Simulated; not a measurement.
# Al_i (6-fold void) in AlN (F-43m), charge +2

Wanted: the geometry of Al_i (6-fold void) at charge +2 in AlN (F-43m), and the states that it brings. We take a cell of 54 host atoms with 1 Al put in.

Main program and level: unnamed code; plane-wave PAW DFT, r2SCAN and PBEsol; relaxation and single points of a defect supercell at fixed charge in a uniform background.

Most raw output is cut from this account.

## (1) The starting structure

The cell holds 55 atoms: 28 Al and 27 N. Cell: a = 9.269 Å, b = 9.269 Å, c = 9.269 Å, α = 60.0°, β = 60.0°, γ = 60.0°. It derives from AlN (space group F-43m). Nearest the centre at fractional (0.875, 0.208, 0.208): Al55 at 0.00 Å, N2 at 1.81 Å, Al3 at 1.81 Å, Al7 at 1.81 Å, N44 at 1.81 Å, N40 at 1.81 Å, Al45 at 1.81 Å, N38 at 2.84 Å. The cell carries charge +2.

Structure file:

```xyz
55
Lattice="0.0000 6.5542 6.5542 6.5542 0.0000 6.5542 6.5542 6.5542 0.0000" Properties=species:S:1:pos:R:3 pbc="T T T"
Al    0.0000    0.0000    0.0000
N     1.0924    1.0924    1.0924
Al    2.1847    2.1847    0.0000
N     3.2771    3.2771    1.0924
Al    4.3695    4.3695    0.0000
N     5.4618    5.4618    1.0924
Al    2.1847    0.0000    2.1847
N     3.2771    1.0924    3.2771
Al    4.3695    2.1847    2.1847
N     5.4618    3.2771    3.2771
Al    6.5542    4.3695    2.1847
N     7.6466    5.4618    3.2771
Al    4.3695    0.0000    4.3695
N     5.4618    1.0924    5.4618
Al    6.5542    2.1847    4.3695
N     7.6466    3.2771    5.4618
Al    8.7389    4.3695    4.3695
N     9.8313    5.4618    5.4618
Al    0.0000    2.1847    2.1847
N     1.0924    3.2771    3.2771
Al    2.1847    4.3695    2.1847
N     3.2771    5.4618    3.2771
Al    4.3695    6.5542    2.1847
N     5.4618    7.6466    3.2771
Al    2.1847    2.1847    4.3695
N     3.2771    3.2771    5.4618
Al    4.3695    4.3695    4.3695
N     5.4618    5.4618    5.4618
Al    6.5542    6.5542    4.3695
N     7.6466    7.6466    5.4618
Al    4.3695    2.1847    6.5542
N     5.4618    3.2771    7.6466
Al    6.5542    4.3695    6.5542
N     7.6466    5.4618    7.6466
Al    8.7389    6.5542    6.5542
N     9.8313    7.6466    7.6466
Al    0.0000    4.3695    4.3695
N     1.0924    5.4618    5.4618
Al    2.1847    6.5542    4.3695
N     3.2771    7.6466    5.4618
Al    4.3695    8.7389    4.3695
N     5.4618    9.8313    5.4618
Al    2.1847    4.3695    6.5542
N     3.2771    5.4618    7.6466
Al    4.3695    6.5542    6.5542
N     5.4618    7.6466    7.6466
Al    6.5542    8.7389    6.5542
N     7.6466    9.8313    7.6466
Al    4.3695    4.3695    8.7389
N     5.4618    5.4618    9.8313
Al    6.5542    6.5542    8.7389
N     7.6466    7.6466    9.8313
Al    8.7389    8.7389    8.7389
N     9.8313    9.8313    9.8313
Al    2.7309    7.1004    7.1004
```

The host's dielectric constants go in as inputs: 4.64 for the electrons alone, 8.51 with the ions, computed on the host (DFPT, PBEsol, on the r2SCAN cell), and a cell off the functional's own equilibrium shifts the ionic part.

The cell's shortest repeat is 9.3 Å.

The total moment is held at 1 μB.

## (2) Relaxation, r2SCAN

Each atom starts 0.05 Å or so off its site in a random direction: a symmetric start keeps its symmetry, and would miss off-centre moves and Jahn–Teller distortions. Forces are taken at one point at (¼, ¼, ¼). The cell holds 2 electrons fewer than the neutral one, with a uniform background that keeps it neutral on the whole. The electron count is odd, so at least one spin is unpaired; this run locks the moment at 1 μB.

qp2_M1.relax/input.yaml reads:

```yaml
crystal:
  lattice:
    - [0.0, 2.18472995, 2.18472995]
    - [2.18472995, 0.0, 2.18472995]
    - [2.18472995, 2.18472995, 0.0]
  atoms:
    - { symbol: Al, position: [0.0, 0.0, 0.0] }
    - { symbol: "N", position: [0.25, 0.25, 0.25] }
  supercell: [3, 3, 3]
  defects:
    - { interstitial: { symbol: Al, position: [0.875, 0.208333, 0.208333] } }
total_charge: 2
basis:
  ecutwfc: 500
  xc_grid: 2
hamiltonian:
  xc: r2scan
  pseudopotentials: { kind: paw, paw: { folder: soft_1 } }
kpoints:
  mp_grid: { grid: [1, 1, 1], shift: [0.25, 0.25, 0.25] }
magnetization:
  spin_polarized: true
  initial_magnetization: 1
  spin_locking: { lock_magnetization: hard }
scf:
  occupations: { method: fixed }
  max_iter: 100
output:
  forces: true
  charged_corrections: { epsilon: 4.64, static_epsilon: 8.51 }
relax:
  f_tol: 0.02
  max_steps: 80
  random_displacement: { amplitude: 0.05, seed: 7007 }
checkpoint:
  write: "../qp2_M1.relax.run"
  compress: false
  write_wavefunctions: true
  write_every: 100000
```

Started as:

```sh
dft run input.yaml --threads 4 --pin off --max-ram 7536MiB --backend cpu --events-out ev --progress --plain --runs-dir out
```

Run time: 3.4 min. Hardware: 4 threads of Arm Neoverse V1, shared host; peak memory 1.8 GiB.

The steps of the relaxation:

```csv
step,energy less that of the first step (eV),largest force component (eV/Å)
1,0.0000,17.4277
2,-8.9293,7.7176
3,-12.2821,1.3208
4,-12.9569,1.4913
5,-13.3740,1.3542
6,-13.9247,0.8673
7,-14.2296,0.3733
8,-13.6035,1.4192
9,-14.2876,0.0946
10,-14.2910,0.0601
11,-14.2918,0.0099
```

Relaxation step 8 was tried and not accepted.

The atoms that moved most (Å, from the sites as typed, ahead of the random displacement, the mean shift of all atoms taken out):

```csv
atom,dx,dy,dz,length
Al55,-0.498,-0.498,-0.498,0.862
Al3,0.044,0.205,0.043,0.214
Al45,0.205,0.043,0.044,0.214
Al7,0.044,0.044,0.205,0.214
Al43,0.019,-0.207,0.019,0.208
Al39,0.019,0.019,-0.207,0.208
Al1,-0.207,0.019,0.019,0.208
N38,0.074,0.074,0.074,0.129
```

The largest force component ends at 0.0099 eV/Å, within the tolerance of 0.02 eV/Å. The energy fell by 14.29 eV, counted from the randomly displaced start.

Neighbours of Al55 at the end:

```csv
atom,distance (Å)
N2,1.837
N40,1.837
N44,1.837
N38,1.847
Al7,2.341
Al45,2.341
Al3,2.341
Al39,2.440
Al43,2.440
Al1,2.440
```

## (3) Levels and charges at this geometry

Defect states can disperse in a cell of this size, so the energy is taken again at a 2×2×2 shifted mesh, on the relaxed structure. This run also reports how far each state near the gap is spread, and the spin density at the nuclei.

The sampling is now a 2×2×2 shifted mesh.

qp2_M1.point/input.yaml reads:

```yaml
crystal:
  checkpoint: "../qp2_M1.relax.run"
  host: checkpoint
total_charge: 2
basis:
  ecutwfc: 500
  xc_grid: 2
hamiltonian:
  xc: r2scan
  pseudopotentials: { kind: paw, paw: { folder: soft_1 } }
kpoints:
  mp_grid: { grid: [2, 2, 2], shift: [0.5, 0.5, 0.5] }
magnetization:
  spin_polarized: true
  initial_magnetization: 1
  spin_locking: { lock_magnetization: hard }
scf:
  occupations: { method: fermi_dirac, width: 0.01 }
  max_iter: 100
output:
  forces: true
  eigenvalues: true
  charged_corrections:
    epsilon: 4.64
    static_epsilon: 8.51
    defect_position: [0.875, 0.208333, 0.208333]
  eigenstates: { localisation: true }
  populations: true
  efg: {}
  band_densities: [{ bands: [v1, v1] }, { bands: [c1, c1] }]
  write_density: true
  write_potential: true
  volumetric_format: npy
checkpoint:
  read: "../qp2_M1.relax.run"
  write: "../qp2_M1.point.run"
  compress: false
  write_wavefunctions: false
  write_every: 100000
```

The job ended after 2.3 min (4 threads; peak memory 2.9 GiB; 8.9 min of CPU time).

Under r2SCAN at a 2×2×2 shifted mesh the largest force component on this structure is 0.43 eV/Å, so it isn't at rest in these settings.

States next to the filling edge at the first k-point, on the run's own zero (eigenstates.tsv). The participation number counts the atoms that a state is spread over, of 55; bands count from 0.

```csv
spin,band,energy (eV),occupation,participation,largest share on,share
down,102,6.568,1.00,15.7,N36,0.17
down,103,6.605,1.00,25.1,N18,0.06
down,104,6.651,1.00,28.8,N36,0.08
down,105,6.651,1.00,28.8,N36,0.08
down,106,6.920,1.00,20.2,N34,0.12
down,107,6.920,1.00,20.2,N18,0.11
down,108,11.820,0.00,46.5,Al55,0.04
down,109,11.820,0.00,46.5,Al55,0.04
down,110,11.822,0.00,36.2,Al55,0.07
down,111,12.040,0.00,49.7,N38,0.04
down,112,12.628,0.00,44.3,Al45,0.04
up,103,6.602,1.00,25.0,N18,0.06
up,104,6.646,1.00,28.9,N36,0.08
up,105,6.646,1.00,28.9,N36,0.08
up,106,6.915,1.00,20.0,N34,0.12
up,107,6.915,1.00,20.0,N18,0.11
up,108,10.793,1.00,18.3,Al55,0.13
up,109,11.740,0.00,46.7,Al55,0.04
up,110,11.740,0.00,46.7,Al55,0.04
up,111,11.986,0.00,47.3,N38,0.05
up,112,12.478,0.00,48.6,Al37,0.04
up,113,12.531,0.00,43.9,Al41,0.04
```

Under r2SCAN at the first k-point of a 2×2×2 shifted mesh, the highest filled state is spin up, spread over 18 of 55 atoms, and the lowest empty one, 0.95 eV above it, is spin up, spread over 47 of 55 atoms.

Löwdin populations of the atoms near the centre, and their excess over far atoms of the same element, which can also hold differences between inequivalent host sites (the log counts sites from 0):

```csv
atom,distance from the centre (Å),electrons,excess
Al55,0.86,2.065,0.198
N40,1.81,5.977,-0.058
N44,1.81,5.977,-0.058
N2,1.81,5.977,-0.058
Al45,1.97,1.873,0.007
Al3,1.98,1.873,0.007
Al7,1.98,1.873,0.007
N38,2.71,5.989,-0.045
```

The atoms' spheres hold 0.17 of the 1 μB, none over 0.03 μB.

Contact couplings A = (2/3) μ0 ge μB gN μN ρs / (2S h), for each element's most abundant magnetic isotope:

```csv
atom,isotope,distance from the centre (Å),contact spin density (e/Å³),A (MHz)
Al55,27Al,0.86,0.259,44.7
N2,14N,1.81,0.557,26.7
N44,14N,1.81,0.557,26.7
N40,14N,1.81,0.557,26.7
Al43,27Al,3.03,0.0790,13.6
Al39,27Al,3.03,0.0790,13.6
Al1,27Al,3.03,0.0790,13.6
Al19,27Al,3.62,0.0595,10.3
Al49,27Al,3.61,0.0595,10.3
Al41,27Al,3.61,0.0595,10.3
```

Spin density in the ac plane at fractional y = 0.208, through the centre, with atoms of Al within 0.45 Å of it.

Ten even steps from '_' (0.00 e/Å³) to '@' (0.11 e/Å³), each cell a mean:
```
____________________________________________________
____________________________________________________
____________________________________________________
____________________________________________________
____________________________________________________
____________________________________________________
____________________________________________________
____________________________________________________
____________________________________________________
____________________________________________________
____________________________________________________
____________________________________________________
____________________________________________________
____________________________________________________
__________________________________________......____
__________________________________________::----::..
..______________________________________..==****++--
--..____________________________________..==%%@@%%++
==..______________________________________::##@@@@##
--..________________________________________::**##**
::..__________________________________________..----
____________________________________________________
____________________________________________________
____________________________________________________
```
Columns run along a (9.3 Å), rows up along c (9.3 Å). Atoms in or near the plane, at fractional coordinates: Al at (0.84, 0.17).

Valence density in the ac plane at fractional y = 0.208, through the centre, with atoms of Al within 0.45 Å of it. It is the smooth field of the valence electrons, not physical close to the nuclei.

Values in e/Å³, 13 rows by 16 columns, each cell a mean:
```
0.18 0.24 0.16 0.08 0.07 0.14 0.25 0.22 0.11 0.07 0.10 0.19 0.23 0.15 0.08 0.09
0.08 0.08 0.08 0.08 0.09 0.09 0.09 0.08 0.08 0.09 0.10 0.09 0.08 0.07 0.07 0.08
0.27 0.14 0.07 0.08 0.18 0.29 0.20 0.09 0.07 0.13 0.27 0.25 0.11 0.07 0.10 0.21
0.58 0.46 0.16 0.08 0.18 0.49 0.55 0.24 0.09 0.12 0.37 0.59 0.34 0.11 0.09 0.26
0.30 0.40 0.22 0.09 0.09 0.22 0.38 0.28 0.12 0.08 0.16 0.35 0.34 0.16 0.07 0.12
0.09 0.11 0.11 0.08 0.07 0.08 0.10 0.11 0.09 0.07 0.08 0.10 0.11 0.09 0.07 0.07
0.18 0.11 0.07 0.08 0.15 0.19 0.13 0.07 0.07 0.11 0.17 0.14 0.08 0.06 0.09 0.17
0.51 0.36 0.13 0.08 0.21 0.49 0.44 0.17 0.07 0.13 0.35 0.44 0.21 0.09 0.10 0.26
0.38 0.45 0.22 0.09 0.12 0.33 0.50 0.29 0.10 0.08 0.24 0.51 0.41 0.19 0.12 0.17
0.13 0.16 0.13 0.08 0.07 0.10 0.16 0.15 0.09 0.07 0.11 0.23 0.29 0.25 0.19 0.14
0.13 0.08 0.07 0.07 0.11 0.12 0.09 0.07 0.07 0.09 0.15 0.19 0.13 0.11 0.21 0.22
0.39 0.20 0.08 0.08 0.20 0.39 0.31 0.12 0.07 0.13 0.33 0.49 0.32 0.13 0.19 0.38
0.53 0.44 0.17 0.08 0.15 0.43 0.57 0.29 0.10 0.10 0.28 0.59 0.49 0.22 0.15 0.29
```
Columns run along a (9.3 Å), rows up along c (9.3 Å). Atoms in or near the plane, at fractional coordinates: Al at (0.84, 0.17).

Electrostatic potential energy in the ac plane at fractional y = 0.208, through the centre, with atoms of Al within 0.45 Å of it. With pseudopotentials it is smooth inside the atoms' cores, unlike the true potential.

Values in eV, 13 rows by 16 columns, each cell a mean:
```
 9  8  8  9  9  9  8  8  9  9  8  8  8 10  9  9
10 11 11 11 10 10 11 12 11 10  9 10 11 11 11 10
 8 10 12 12  9  7  9 12 12 10  7  8 11 12 11  8
 2  4 10 11  9  3  2  8 11 10  6  1  6 11 11  8
 7  5  8 10 10  8  5  7  9 10  9  6  6  9 10  9
10 11 11 10 10 10 11 11 10  9  9 10 11 11 10 10
 9 11 12 12 10  9 10 12 12 10  8  9 11 12 11  9
 2  6 11 12  9  4  5 10 12 10  6  4  8 11 11  7
 4  3  8 10 10  6  3  7 10 10  8  5  5  9 11  9
10  9 10 10 10 10 10 10 10 10  8  2  0  2  8 10
10 11 12 11 10 10 11 12 12 10  8  2  0  5  0  8
 6  8 11 11  9  6  7 11 11 10  7  5  0  1 -1  2
 5  4  8 10  9  5  2  7 10  9  7  4  5  4  2  5
```
Columns run along a (9.3 Å; values clipped at the 3rd and 97th percentile), rows up along c (9.3 Å). Atoms in or near the plane, at fractional coordinates: Al at (0.84, 0.17).

## (4) Single point on the relaxed structure, PBEsol

PBEsol on the same structure is run to see how far the result rests on the functional, though not on the errors that semilocal functionals share.

qp2_M1.pbesol/input.yaml reads:

```yaml
crystal:
  checkpoint: "../qp2_M1.relax.run"
  host: checkpoint
total_charge: 2
basis:
  ecutwfc: 420
  xc_grid: 2
hamiltonian:
  xc: pbesol
  pseudopotentials: { kind: paw, paw: { folder: soft_1 }, xc_functional: pbe }
kpoints:
  mp_grid: { grid: [2, 2, 2], shift: [0.5, 0.5, 0.5] }
magnetization:
  spin_polarized: true
  initial_magnetization: 1
  spin_locking: { lock_magnetization: hard }
scf:
  occupations: { method: fermi_dirac, width: 0.01 }
  max_iter: 100
output:
  forces: true
  eigenvalues: true
  charged_corrections:
    epsilon: 4.64
    static_epsilon: 8.51
    defect_position: [0.875, 0.208333, 0.208333]
checkpoint:
  write: "../qp2_M1.pbesol.run"
  compress: false
  write_wavefunctions: false
  write_every: 100000
```

It took 61 s on 4 threads; peak memory 2.1 GiB; 3.9 min of CPU time.

Under PBEsol at a 2×2×2 shifted mesh the largest force component on this structure is 0.84 eV/Å, so it isn't at rest in these settings.

The atoms' spheres hold 0.12 of the 1 μB, none over 0.02 μB.

From the caveats of place-levels on the r2SCAN run of this state at a 2×2×2 shifted mesh, each cut to its opening words:

- charge +2 (1 μB): how wide its charge is, is not read beside other atoms or cores, and a band state would take no correction
- charge +2 (1 μB): its alignment with the host at atomic sites is doubtful: the mean over the far sites moves by -0.0744 eV from their farther parts to their nearer, more than [...]
- charge +2 (1 μB): the host's ions (past the first shell or, of a walk that freed a part, those that it held) aren't shown at rest: they stand up to 0.213 Å off their sites, 1.62 [...]
- charge +2 (1 μB): flagged: stability check not made

## (5) Results

| Item | Value |
| --- | --- |
| charge | +2 |
| total moment | 1.00 μB, locked in the input |
| energy gained in the first finished relaxation of this state as set up | 14.29 eV, from the start as set up |
| largest displacement from the places given at the start (r2SCAN) | 0.86 Å |
| neighbours of Al55 (r2SCAN) | N 1.84, N 1.84, N 1.84, N 1.85, Al 2.34, Al 2.34, Al 2.34 Å |
| highest filled state at the first k-point | spin up, spread over 18 of 55 atoms |
| lowest empty state at the first k-point | 0.95 eV above it, spin up, spread over 47 of 55 atoms |

What this shows: At charge +2 the cell relaxes by 14.29 eV from its start (a figure that depends in part on that start) in its first finished relaxation; after the last one (r2SCAN) atoms stand up to 0.86 Å from the places given at the start; at the first k-point the highest filled state is spread over 18 of 55 atoms and the lowest empty one lies 0.95 eV above it. place-levels (r2SCAN) holds charge +2 at 1 μB, and puts (+3/+2) at 3.06 eV and (+2/+1) at 3.65 eV above the valence top, with a gap of 3.92 eV. The energy fell by 14.292 eV from the randomly displaced start; against the sites as typed, Al55 ends farthest off, by 0.86 Å, once the mean shift is taken out. Al55 ends 0.86 Å from where it was put, so the defect's name tells the start alone. Under r2SCAN at a 2×2×2 shifted mesh the largest force component on this structure is 0.43 eV/Å, so it isn't at rest in these settings. Against a neutral run at the same places, place-levels reads the difference in charge as wide (2.36 Å where it is widest against the cell, wide from 1.31 Å); the carrier so read can be that of either run. Under r2SCAN the spin or a carrier reads as spread out; as far as it is, those hyperfine couplings shrink as the cell grows and aren't those of a centre alone. Keep in mind: r2SCAN makes the gap too small and tends to spread out bound carriers; force components of up to 0.43 eV/Å remain in a run at the final settings.

[Logs are printed without paths, hosts, clocks, repeated set-up lines and the standing remarks that a program may print on its own settings, such as how far it seeks lower states.]

[Hosts, paths, dates, database ids (printed as entryN), source tags and the programs' standing remarks are cut or masked in the printed files.]

[A defect's name tells the site on which it was built; relaxed atoms can leave that site.]

[For some hosts the program warned that the k-mesh of the response run may be too coarse for force constants and the static dielectric constant; such warnings are not shown here.]
